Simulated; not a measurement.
# Screening in NaNbO3 (Lueshite), part 2 of 2

Wanted: ε∞ of NaNbO3 (Lueshite) from perturbation theory, a sum over states and the RPA step of G0W0, with cost.

Linear response on LDA, plane waves, PAW. Known limits of the many-body steps: not at the basis limit; no spin-orbit coupling.

So far. Step 2 (Response to a homogeneous field): One over ε∞ averages 0.19, somewhat under the quarter of exact exchange in PBE0. Step 3 (Independent-particle spectrum): The sum gives ε∞ = 5.89 and 5.44 without local fields.

## Step 3: Independent-particle spectrum (continued)

Level of this step: independent-particle optics on LDA, plane waves, PAW.

Independent particles, no local fields, Gaussian width 0.2 eV. Table of loss function by photon energy; read off at these points:

```tsv
photon energy (eV)	xx=yy	zz
2.50	5.9e-5	1.7e-5
3.00	0.00217	0.00119
3.50	0.0194	0.0147
4.00	0.0507	0.0545
4.50	0.0766	0.0987
5.00	0.0935	0.106
5.50	0.117	0.152
6.00	0.248	0.263
6.50	0.423	0.431
6.70	0.481	0.361
7.00	0.293	0.203
7.50	0.154	0.127
8.00	0.164	0.170
8.50	0.194	0.199
9.00	0.258	0.247
9.50	0.314	0.312
10.00	0.362	0.306
10.50	0.449	0.393
11.00	0.459	0.517
11.50	0.409	0.466
12.00	0.459	0.489
12.50	0.450	0.445
13.00	0.497	0.459
13.50	0.678	0.621
14.00	0.717	0.710
14.50	0.653	0.545
15.00	0.612	0.476
15.50	0.629	0.509
16.00	0.569	0.597
16.50	0.599	0.684
17.00	0.587	0.684
17.50	0.634	0.610
17.90	0.668	0.604
18.00	0.659	0.584
18.50	0.619	0.619
19.00	0.604	0.581
19.50	0.528	0.478
20.00	0.581	0.563
20.50	0.690	0.647
21.00	1.09	1.08
21.20	1.13	1.25
21.40	1.11	1.35
21.50	1.11	1.31
22.00	1.03	1.15
22.50	1.14	1.06
22.70	1.19	1.06
23.00	1.12	0.973
23.50	1.07	0.939
24.00	0.931	0.816
24.50	0.933	0.772
25.00	0.880	0.726
```

Independent particles, no local fields, Gaussian width 0.2 eV. ε₁ against photon energy:

```tsv
photon energy (eV)	xx=yy	zz
0	5.84	5.39
1	6.00	5.53
2	6.65	6.07
3	8.78	7.82
4	9.66	9.11
5	3.25	3.80
6	-0.803	0.0539
7	1.71	2.34
8	2.88	2.75
9	0.429	0.894
10	0.254	0.640
11	0.572	0.522
12	0.492	0.583
13	0.130	0.449
14	0.365	0.511
15	0.643	0.928
16	0.701	0.459
17	0.712	0.612
18	0.641	0.802
19	0.759	0.835
20	0.502	0.468
21	0.0855	-0.0216
22	0.352	0.371
23	0.392	0.500
24	0.533	0.612
25	0.568	0.685
```

## Step 4: RPA screening from the G0W0 run

G0W0 replaces the xc potential by the self-energy, built once from these orbitals. Only a window of levels is corrected, while the sums run over the empty bands that the input names.

This step: G0W0 on LDA, plane waves, PAW.

input.yaml

```yaml
crystal:
  lattice:
    - [2.7428292764, 1.5835732211, 4.576709489]
    - [-2.7428292764, 1.5835732211, 4.576709489]
    - [0.0, -3.1671464421, 4.576709489]
  atoms:
    - { symbol: Na, position: [0.0019519153, 0.0019519153, 0.0019519153] }
    - { symbol: Na, position: [0.5019519153, 0.5019519153, 0.5019519153] }
    - { symbol: Nb, position: [0.7394924672, 0.7394924672, 0.7394924672] }
    - { symbol: Nb, position: [0.2394924672, 0.2394924672, 0.2394924672] }
    - { symbol: O, position: [0.9705623908, 0.4124732411, 0.5405199856] }
    - { symbol: O, position: [0.4124732411, 0.5405199856, 0.9705623908] }
    - { symbol: O, position: [0.5405199856, 0.9705623908, 0.4124732411] }
    - { symbol: O, position: [0.9124732411, 0.4705623908, 0.0405199856] }
    - { symbol: O, position: [0.0405199856, 0.9124732411, 0.4705623908] }
    - { symbol: O, position: [0.4705623908, 0.0405199856, 0.9124732411] }
kpoints:
  mp_grid: { grid: [4, 4, 4] }
hamiltonian:
  xc: lda
scf:
  occupations: { method: fixed }
gw:
  n_empty_bands: 654
  ecut_chi: 180.0
  qp_bands: [v3, c3]
  qp_kpoints: band_edges
  screening: { model: contour_deformation }
```

On the command line:

```
$ dft run input.yaml --threads 3 --pin off --max-ram 92160MiB --backend cuda --events-out ev --progress --plain --runs-dir out --devices 1 --max-vram 13GiB  # rebuilt from the run's record
```

Numbers of over 12 decimals in the logs are rounded to 6 here.

The log of the run:

```text
GPUs: using 1 of 1 available (devices: 1).
[...]
GPU FFT provider: cuFFT
GPU libraries: cuBLAS 13.8.2, cuFFT 12.4.0, cuSOLVER 12.3.4
Crystal: 10 atoms, lattice volume = 119.273 Å³
Basis set: ecut = 420 eV, 2331 PW (Γ)
Bands: 50, of which v1, the nominal top of the filled ones, is band 40 counted from 1 (39 counted from 0)
Symmetry: 6 space group operations
[...]
k-points: 13 of 64 (time reversal used)
[...]
1    39      6.8516   -25.6032     4.3947   -20.7051  0.7190     6.3434     6.3483  root
[...]
12    40      6.5219   -25.4658     4.4869   -20.4484  0.7164     5.9856     5.9914  root
    12    41     11.1451   -13.3957    -5.4410   -19.9445  0.7550    12.2765    12.2529  root
    12    42     11.1451   -13.3957    -5.4410   -19.9445  0.7550    12.2765    12.2529  root
    12    43     11.4269   -14.3813    -5.4139   -20.9322  0.7455    12.5910    12.5640  root
[key lines of the parts left out:]
SCF converged after 7 iterations
Free energy (F): -15160.569184 eV
Fermi energy:    6.995906 eV
```

Run time: 63 s. Hardware: 1 × NVIDIA H100 80GB HBM3 (shared by 6 runs) with 3 threads of AMD EPYC 7R13 (Zen 3), shared host; peak memory 2.5 GiB.

Numbers from this step:

```yaml
bands_summed: 694
rpa_eps_infinity_on_this_mesh_eigenvalues: 5.029, 5.304, 5.304
plane_waves_in_the_screening_matrix: 647
g0w0_gap_on_the_mesh: 4.293 eV
k_of_the_valence_top: 0, 0, 0
k_of_the_conduction_bottom: 0, 0, 0
starting_gap_on_the_mesh: 2.723 eV
least_direct_g0w0_gap_on_the_computed_points: 4.293 eV
```

The gap on the mesh goes from 2.72 eV to 4.29 eV, a correction of +1.57 eV. Between the two edge states, bare exchange in place of the xc potential would open the gap by 10.74 eV, and correlation takes back 9.17 eV.

Mean over the mesh in bins of 0.25 1/Å. Table of static inverse dielectric function, diagonal by length of q+G:

```tsv
length of q+G (Å⁻¹)	static inverse dielectric function, diagonal
0.35	0.222
0.51	0.261
0.74	0.317
1.24	0.453
1.50	0.521
1.76	0.587
2.02	0.643
2.51	0.732
2.75	0.767
3.00	0.797
3.25	0.823
3.75	0.863
4.00	0.879
4.25	0.893
4.51	0.906
5.00	0.927
5.25	0.937
5.50	0.945
5.75	0.952
6.25	0.965
6.50	0.970
6.75	0.975
```

## Step 5: The values together

Times are wall times on 1 × NVIDIA H100 80GB HBM3 (shared by 6 runs) with 3 threads of AMD EPYC 7R13 (Zen 3), shared host, good to a factor of about two.

```tsv
method	mesh	ε∞, low	middle	high	mean	time
perturbation theory (local fields and xc kernel)	6×6×6 (response on 216 points)	5.12	5.45	5.45	5.34	77 s
sum over states (no local fields)	6×6×6	5.44	5.89	5.89	5.74	52 s
RPA with local fields, on the GW mesh	4×4×4	5.03	5.30	5.30	5.21	63 s
```

## Step 6: Results

- perturbation theory (local fields and xc kernel): 5.12, 5.45, 5.45
- sum over states (no local fields): 5.44, 5.89, 5.89
- RPA with local fields, on the GW mesh: 5.03, 5.30, 5.30

Mean Born effective charge: Na1 1.11, Nb3 7.68, O5 -2.93 e. Distinct peaks of the ε₂ (xx=yy) stand at 5.3 and 8.4 eV; the one at 5.3 eV is strongest. The most distinct maxima of the loss function (xx=yy) lie at 6.7, 14.0 and 22.7 eV, the highest at 22.7 eV. The sum without local fields gives 5.74 in the mean against 5.34 by perturbation theory; local fields lower ε∞ and the xc kernel gives part of it back, though the sum also carries the error of its own mesh. The RPA values on the 4×4×4 mesh average 0.98 times those of perturbation theory (means 5.21 and 5.34). Without the xc kernel RPA should lie a little lower, and the mean does, by little. LDA usually puts the gap too low, which tends to raise ε∞. Ions are clamped, so the lattice part of the static constant is not in these numbers.

[Paths, hosts, dates, memory and timing lines, banners, echoed tables and standing remarks are left out of the program output.]

[Logs are printed without paths, hosts, clocks, repeated set-up lines and the standing remarks that a program may print on its own settings, such as how far it seeks lower states.]

[Runs of the session that timed out or met a known fault of the program may be left out.]

[Cells called generated may have been cut or substituted from an entry of the Crystallography Open Database or the Materials Project.]

[Hosts, paths, dates, database ids (printed as entryN), source tags and the programs' standing remarks are cut or masked in the printed files.]
